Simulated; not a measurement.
# The interstitial Cu_i (void) in SnO2 (P4_2/mnm) at charge 0, part 2 of 2

Aim: the structure, spin and electronic states of Cu_i (void) in SnO2 (P4_2/mnm) with charge 0. The model is a cell of 72 host atoms with 1 Cu put in.

Plane-wave PAW DFT, r2SCAN; relaxation and single points of a defect supercell.

So far: The starting structure; Relaxation, r2SCAN.

### Step 3. Single point on the relaxed structure

Level of this step: plane-wave PAW DFT, r2SCAN; single point of a neutral defect supercell on the structure relaxed with r2SCAN; PAW set soft_1.

The relaxed structure is kept and the sampling changed to a 2×2×2 shifted mesh. This run also reports how far each state near the gap is spread, and the spin density at the nuclei.

The sampling is now a 2×2×2 shifted mesh.

q0_M1.point/input.yaml

```yaml
crystal:
  checkpoint: "../q0_M1.relax.run"
  host: checkpoint
basis:
  ecutwfc: 500
  xc_grid: 2
hamiltonian:
  xc: r2scan
  pseudopotentials: { kind: paw, paw: { folder: soft_1 } }
kpoints:
  mp_grid: { grid: [2, 2, 2], shift: [0.5, 0.5, 0.5] }
magnetization:
  spin_polarized: true
  initial_magnetization: 1
  spin_locking: { lock_magnetization: hard }
scf:
  occupations: { method: fermi_dirac, width: 0.01 }
  max_iter: 60
output:
  forces: true
  eigenvalues: true
  charged_corrections:
    epsilon: [4.6, 4.6, 4.91]
    static_epsilon: [13.48, 13.48, 10.42]
    defect_position: [0.0, 0.25, 0.75]
  eigenstates: { localisation: true }
  populations: true
  efg: {}
  band_densities: [{ bands: [v1, v1] }, { bands: [c1, c1] }]
  write_density: true
  write_potential: true
  volumetric_format: npy
checkpoint:
  read: "../q0_M1.relax.run"
  write: "../q0_M1.point.run"
  compress: false
  write_wavefunctions: false
  write_every: 100000
```

Command:

```
$ dft run input.yaml --threads 4 --pin off --max-ram 15073MiB --backend cpu --events-out ev --progress --plain --runs-dir out
```

Numbers of over 12 decimals in the logs are rounded to 6 here.

The program printed:

```text
[...]
crystal.checkpoint: the structure is that of <dir>, a `relax` run, at its step 6: its result, under r2scan at a charge of 0 e; 73 atoms read, 0 with a starting moment; crystal.structure_sha256 for this input is
Sn: output.efg is read without spin–orbit coupling, which moves field gradients at and beside such atoms by some per cent and up to a factor of two; PAW files take it under magnetization.noncollinear and magnetization.spin_orbit
[...]
Crystal: 73 atoms, lattice volume = 869.415 Å³
Basis set: ecut = 500 eV, 22119 PW (Γ), exchange–correlation on 144×144×144 points (8 copies of the dense FFT grid, shifted against one another)
Bands: 395, of which v1, the nominal top of the filled ones, is band 322 counted from 1 (321 counted from 0)
Symmetry: 1 space group operations
[...]
k-points: 4 of 8 (time reversal used)
[...]
Stability of the state it starts from, as read at its close in the collinear treatment: not read, because the mixer in use, unlike msr1, does not test its closes by its own steps (another_mixer); its run was given moments
Starting moments: Σ|m| = 1 μB on 73 of 73 sites; this step starts from the density that it was given
[...]
SCF iter   8: F=-178858.655707 eV  HF=-178858.655707 eV  |F-HF|=2.58e-8  |Δ(HF+E_count)|=   6.84e-9  Δρ=1.02e-6 (↑9.83e-7 ↓1.02e-6)  dr2=1.72e-8  dr2_τ=2.73e-10  dr2_m=9.32e-11  M=1.000 μB ∫|m|=1.060 μB  ethr=8.62e-12  ⟨swp⟩=8.0  Hψ=16170  notcnv=0
SCF 1 converged in 8 iterations: F = -178858.655707 eV  dr2 = 1.72e-8
[...]
this state was not tested for a lower state beside it, because the mixer in use, unlike msr1, does not test its closes by its own steps (another_mixer; see scf.mixing.algorithm and scf.lower_state_search)
SCF converged after 8 iterations
Magnetization: 1.0000 μB (322.0000 up, 321.0000 down)
Absolute magnetization: 1.0426 μB (∫|ρ↑−ρ↓|, with the PAW one-centre terms)
[...]
Per-site moments (μB) at R_I (Å): [(0.00722387, 0.847258), (0.00805615, 0.847008), (0.0085649, 0.847588), [... 70 left out ...]
Free energy (F): -178858.655707 eV
[...]
Internal energy: -178858.655707 eV  (E = F + TS)
E sigma→0 (E₀):  -178858.655707 eV
Fermi energy:    11.990052 (↑ 12.704107, ↓ 11.521466) eV
[...]
--- Forces (eV/Å), atoms counted from 1 ---
  atom   1  Sn    -0.00852049    -0.01226939    -0.00173723
  atom   2  Sn     0.00063269     0.00365831    -0.00352268
  [... 2 atoms left out ...]
  atom   5  O      0.01057785     0.00830335     0.01663312
  [... 7 atoms left out ...]
  atom  13  Sn    -0.01098480    -0.01218653    -0.01343459
  atom  14  Sn    -0.00162549     0.00950402     0.00241144
  atom  15  O      0.00518353    -0.00161508     0.00420045
  [... 1 atom left out ...]
  atom  17  O      0.01187278    -0.00012708     0.01188061
  [... 14 atoms left out ...]
  atom  32  Sn     0.00054777    -0.01078740     0.00786594
  [... 16 atoms left out ...]
  atom  49  Sn     0.00755647    -0.00297013    -0.00575014
  [... 2 atoms left out ...]
  atom  52  O     -0.00502462     0.00092982    -0.00302909
  [... 1 atom left out ...]
  atom  54  O     -0.00859253    -0.00491750    -0.02219400
  [... 18 atoms left out ...]
  atom  73  Cu     0.00054983     0.00898848     0.00102227
  max |Σ_I F_I| component: 2.48e-3 eV/Å
--- PAW observables at the nuclei: V_zz in 10²¹ V/m², potentials from the cell's mean, atoms counted from 1 ---
  [... 8 lines on atoms farther from the defect left out ...]
  atom   5  O  V_zz =   -10.410796   η = 0.1590   by run symmetry: allowed
            electrostatic potential = -627.304399 V   contact ρ = 2156.100906 e/Å³   contact ρ_s (e/Å³): all electrons +0.545974, valence +0.534195
  [... 14 lines on atoms farther from the defect left out ...]
  atom  13  Sn V_zz =    +5.343583   η = 0.9589   by run symmetry: allowed
[...]
atom  14  Sn V_zz =    -5.106661   η = 0.9981   by run symmetry: allowed
[...]
atom  15  O  V_zz =    -6.623074   η = 0.2734   by run symmetry: allowed
[...]
atom  17  O  V_zz =    -6.324112   η = 0.3056   by run symmetry: allowed
[...]
atom  32  Sn V_zz =    -5.132796   η = 0.9948   by run symmetry: allowed
[...]
atom  49  Sn V_zz =    +5.289199   η = 0.9432   by run symmetry: allowed
[...]
atom  52  O  V_zz =    -6.600832   η = 0.2805   by run symmetry: allowed
[...]
atom  54  O  V_zz =    -6.328676   η = 0.2829   by run symmetry: allowed
[...]
atom  73  Cu V_zz =    +4.574332   η = 0.3250   by run symmetry: allowed
[...]
--- Band table (eV; the first three rows and the last of 8) ---
[...]
[... further k-points left out ...]
--- Löwdin populations: 73 sites ---
  site symbol       q [e]    m [muB]
     0     Sn     12.1590     0.0234
     1     Sn     12.1709     0.0253
  [... 2 atoms left out ...]
     4      O      6.8637     0.0097
  [... 7 atoms left out ...]
    12     Sn     12.2187     0.0317
    13     Sn     12.2223     0.0319
    14      O      6.8725     0.0111
  [... 1 atom left out ...]
    16      O      6.8699     0.0129
  [... 14 atoms left out ...]
    31     Sn     12.2210     0.0318
  [... 16 atoms left out ...]
    48     Sn     12.2182     0.0317
  [... 2 atoms left out ...]
    51      O      6.8722     0.0113
  [... 1 atom left out ...]
    53      O      6.8702     0.0128
  [... 18 atoms left out ...]
    72     Cu     18.2006     0.0119
  spilling = 0.005040 (of n_electrons = 643.000000)
--- Band densities, each state counted as filled ---
  window                                       electrons  max residual (eV)  cut levels
  bands: [v1, v1]                    1.000000 + 1.000000             1.9e-4           0
  bands: [c1, c1]                    1.000000 + 1.000000             5.1e-5           0
```

The job ended after 9 min (4 threads of Arm Neoverse V1, shared host; peak memory 8.3 GiB; 35 min of CPU time).

In the SCF lines HF is the Harris–Foulkes energy and dr2 the Hartree energy of the density residual, in eV; the loop may stop once dr2 is under the threshold and the program's other checks hold. Hψ counts applications of the Hamiltonian.

Under r2SCAN at a 2×2×2 shifted mesh the largest force component on this structure is 0.02 eV/Å.

From eigenstates.tsv, first k-point; energies on the run's zero. The participation number counts the atoms that a state is spread over, of 73; bands count from 0.

```
spin  band  energy (eV)  occupation  participation  largest share on  share
down   315        9.011        1.00           42.6               O22   0.04
down   316        9.979        1.00            1.4              Cu73   0.83
down   317       10.085        1.00            1.3              Cu73   0.88
down   318       10.370        1.00            1.6              Cu73   0.79
down   319       10.374        1.00            1.6              Cu73   0.79
down   320       11.028        1.00            1.8              Cu73   0.73
down   321       12.014        0.00           69.2              Sn13   0.02
down   322       13.497        0.00           63.4              Sn14   0.03
down   323       13.592        0.00           66.4              Sn32   0.03
down   324       13.794        0.00           65.7               Sn7   0.03
down   325       14.286        0.00           55.7              Sn13   0.05
  up   316        9.974        1.00            1.4              Cu73   0.83
  up   317       10.082        1.00            1.3              Cu73   0.88
  up   318       10.362        1.00            1.6              Cu73   0.79
  up   319       10.367        1.00            1.6              Cu73   0.79
  up   320       11.014        1.00            1.8              Cu73   0.73
  up   321       11.963        1.00           69.1              Sn13   0.02
  up   322       13.445        0.00           62.9              Sn14   0.03
  up   323       13.545        0.00           66.0              Sn32   0.03
  up   324       13.749        0.00           65.3               Sn7   0.03
  up   325       14.237        0.00           55.2              Sn13   0.05
  up   326       14.579        0.00           55.2              Sn32   0.05
```

Under r2SCAN at the first k-point of a 2×2×2 shifted mesh, the highest filled state is spin up, spread over 69 of 73 atoms, and the lowest empty one, 0.05 eV above it, is spin down, spread over 69 of 73 atoms.

Löwdin populations of the atoms near the centre, and their excess over far atoms of the same element, which can also hold differences between inequivalent host sites (the log counts sites from 0):

```
atom  distance from the centre (Å)  electrons  excess
Cu73                          0.03     18.201       -
 O15                          2.01      6.872   0.007
 O52                          2.01      6.872   0.007
 O17                          2.01      6.870   0.005
 O54                          2.02      6.870   0.005
Sn13                          2.65     12.219   0.065
Sn14                          2.65     12.222   0.068
Sn32                          2.65     12.221   0.067
```

The atoms' spheres hold 0.59 of the 1 μB, none over 0.02 μB.

Contact couplings A = (2/3) μ0 ge μB gN μN ρs / (2S h), for each element's most abundant magnetic isotope:

```
atom  isotope  distance from the centre (Å)  contact spin density (e/Å³)  A (MHz)
Sn14    119Sn                          2.65                         7.06  -1753.4
Sn32    119Sn                          2.65                         7.03  -1746.7
Sn13    119Sn                          2.65                         7.01  -1740.7
Sn49    119Sn                          2.66                         6.99  -1736.8
Sn43    119Sn                          3.41                         5.76  -1431.0
 Sn7    119Sn                          3.40                         5.76  -1429.8
Sn20    119Sn                          3.39                         5.63  -1397.2
 Sn2    119Sn                          3.39                         5.62  -1396.2
 Sn1    119Sn                          4.65                         5.02  -1247.8
Sn37    119Sn                          4.65                         5.02  -1246.8
```

Spin density in the ac plane at fractional y = 0.250, through the centre, with atoms of Sn and Cu within 0.45 Å of it.

Ten even steps from '0' (-5.17 × 1e-3 e/Å³) to '9' (7.22 × 1e-3 e/Å³), each cell a mean:
```
444334444444444444444443344
444445666444444444567654444
444578645654444445545786544
445797202664444456400498654
345798424654444456633698653
035678877644444445678876542
034445665444444444456544432
344334444334444443344433343
444334444444444444445443344
444456665444444444566654444
444567556654444445665676444
444575114654444456621376544
444575325654444446632476544
444456666544444445566665444
444444554444444444455544444
444444444444444444444444444
444444444444444444444444444
444445665444444444556554444
444566556654444445654565444
444564114654444446631266544
444565335654444445642466544
444456666544444444666665444
444444554444444444455544444
444434444444444444444434444
```
Columns run along a (9.5 Å), rows up along c (9.6 Å). Atoms in or near the plane, at fractional coordinates: Sn at (0.25, 0.17), Sn at (0.25, 0.50), Sn at (0.26, 0.84), Sn at (0.75, 0.17), Sn at (0.75, 0.50), Sn at (0.73, 0.84), Cu at (0.00, 0.75).

Valence density in the ac plane at fractional y = 0.250, through the centre, with atoms of Sn and Cu within 0.45 Å of it. It is the smooth field of the valence electrons, not physical close to the nuclei.

Ten steps, logarithmic in the rise over the least value, from '0' (0 e/Å³) to '9' (50 e/Å³), each cell a mean:
```
000011001100000001100011000
000001121100000000122110000
000002454200000001355410000
110014666300000001466520001
641013565200000001456420125
972001332100000000133210148
962000011100000000110000148
421000001110000001100000013
000000001100000001100000000
000001121000000000112110000
000013453100000000245420000
000014665200000000366630000
000014664100000000356530000
000012332100000000133310000
000011111100000000111110000
000111001100000001100011000
000011001100000001100011000
000001221000000000112110000
000013553100000000245420000
000025665100000000366631000
000014664100000000356530000
000012332000000000133310000
000011111100000000111110000
000111001110000001100011000
```
Columns run along a (9.5 Å), rows up along c (9.6 Å). Atoms in or near the plane, at fractional coordinates: Sn at (0.25, 0.17), Sn at (0.25, 0.50), Sn at (0.26, 0.84), Sn at (0.75, 0.17), Sn at (0.75, 0.50), Sn at (0.73, 0.84), Cu at (0.00, 0.75).

Electrostatic potential energy in the ac plane at fractional y = 0.250, through the centre, with atoms of Sn and Cu within 0.45 Å of it. With pseudopotentials it is smooth inside the atoms' cores, unlike the true potential.

Values in eV, 13 rows by 16 columns, each cell a mean:
```
 16  15  12   3  -2   6  13  16  16  15   9  -1   0  10  15  16
 11  12   3 -11   3 -13   8  15  15  11  -9  -1  -4  -5  11  12
-17   0   2 -11   3 -13   8  15  15  11  -8  -1  -5  -5   6 -14
-21  -4  10   4  -1   6  13  16  16  15   9   0   1   9   5 -20
  3  12  12   9   8  11  15  16  16  15  12   9   8  11  13   6
 15  14   4 -11  -9  -4  12  16  16  14   3 -11  -9  -3  12  15
 16  13  -5   0  11 -13  10  15  16  13  -7   2  10 -13  10  15
 16  15   7  -8  -9   1  13  16  16  15   6  -8  -9   2  13  16
 16  16  13  10   9  12  15  16  16  16  13  10   9  12  15  16
 16  15   8  -7  -8   4  14  16  16  15   8  -6  -8   3  13  16
 16  13  -6   1   9 -12  11  16  16  13  -5  -1  10 -13  10  16
 16  14   2 -10  -8  -4  12  16  16  14   3 -11  -8  -5  12  16
 16  16  12   8   7  11  15  16  16  15  12   8   7  11  15  16
```
Columns run along a (9.5 Å; values clipped at the 3rd and 97th percentile), rows up along c (9.6 Å). Atoms in or near the plane, at fractional coordinates: Sn at (0.25, 0.17), Sn at (0.25, 0.50), Sn at (0.26, 0.84), Sn at (0.75, 0.17), Sn at (0.75, 0.50), Sn at (0.73, 0.84), Cu at (0.00, 0.75).

From the caveats of place-levels on the r2SCAN run of this state at a 2×2×2 shifted mesh, each cut to its opening words:

- charge 0 (1 μB): a band-filling correction moves a carrier to the host's band edge, which changes its energy by -0.785 eV
- charge 0 (1 μB): its displacements don't fall off away from the defect: farther atoms stand 0.024 Å off the host's places
- charge 0 (1 μB): flagged: stability check not made

### Step 4. Results

| Quantity | Value |
| --- | --- |
| charge | 0 |
| total moment | 1.00 μB, locked in the input |
| energy gained in the first finished relaxation of this state as set up | 2.92 eV, from the start as set up |
| largest displacement from the places given at the start | 0.14 Å |
| neighbours of Cu73 | O 2.00, O 2.00, O 2.02, O 2.02, Sn 2.64, Sn 2.65, Sn 2.66, Sn 2.66 Å |
| highest filled state at the first k-point | spin up, spread over 69 of 73 atoms |
| lowest empty state at the first k-point | 0.05 eV above it, spin down, spread over 69 of 73 atoms |

In words: At charge 0 the cell relaxes by 2.92 eV from its start (a figure that depends in part on that start) in its first finished relaxation; after the last one (r2SCAN) atoms stand up to 0.14 Å from the places given at the start; at the first k-point the highest filled state is spread over 69 of 73 atoms and the lowest empty one lies 0.05 eV above it. place-levels (r2SCAN) holds charge 0 at 1 μB, and puts (+1/0) at 1.86 eV (with band filling) above the valence top, with a gap of 1.80 eV. The energy fell by 2.919 eV from the randomly displaced start; against the sites as typed, Sn13 ends farthest off, by 0.14 Å, once the mean shift is taken out. Under r2SCAN at a 2×2×2 shifted mesh, the place-levels run that reads this state adds a band-filling term of -0.78 eV, which it does where it finds carriers beyond a band edge of the host. Under r2SCAN the spin or a carrier reads as spread out; as far as it is, those hyperfine couplings shrink as the cell grows and aren't those of a centre alone. Limits: r2SCAN makes the gap too small and tends to spread out bound carriers; spin–orbit coupling, which can matter with heavy atoms, is left out.

[Logs are printed without paths, hosts, clocks, repeated set-up lines and the standing remarks that a program may print on its own settings, such as how far it seeks lower states.]

[Hosts, paths, dates, database ids (printed as entryN), source tags and the programs' standing remarks are cut or masked in the printed files.]

[A defect's name tells the site on which it was built; relaxed atoms can leave that site.]

[For some hosts the program warned that the k-mesh of the response run may be too coarse for force constants and the static dielectric constant; such warnings are not shown here.]
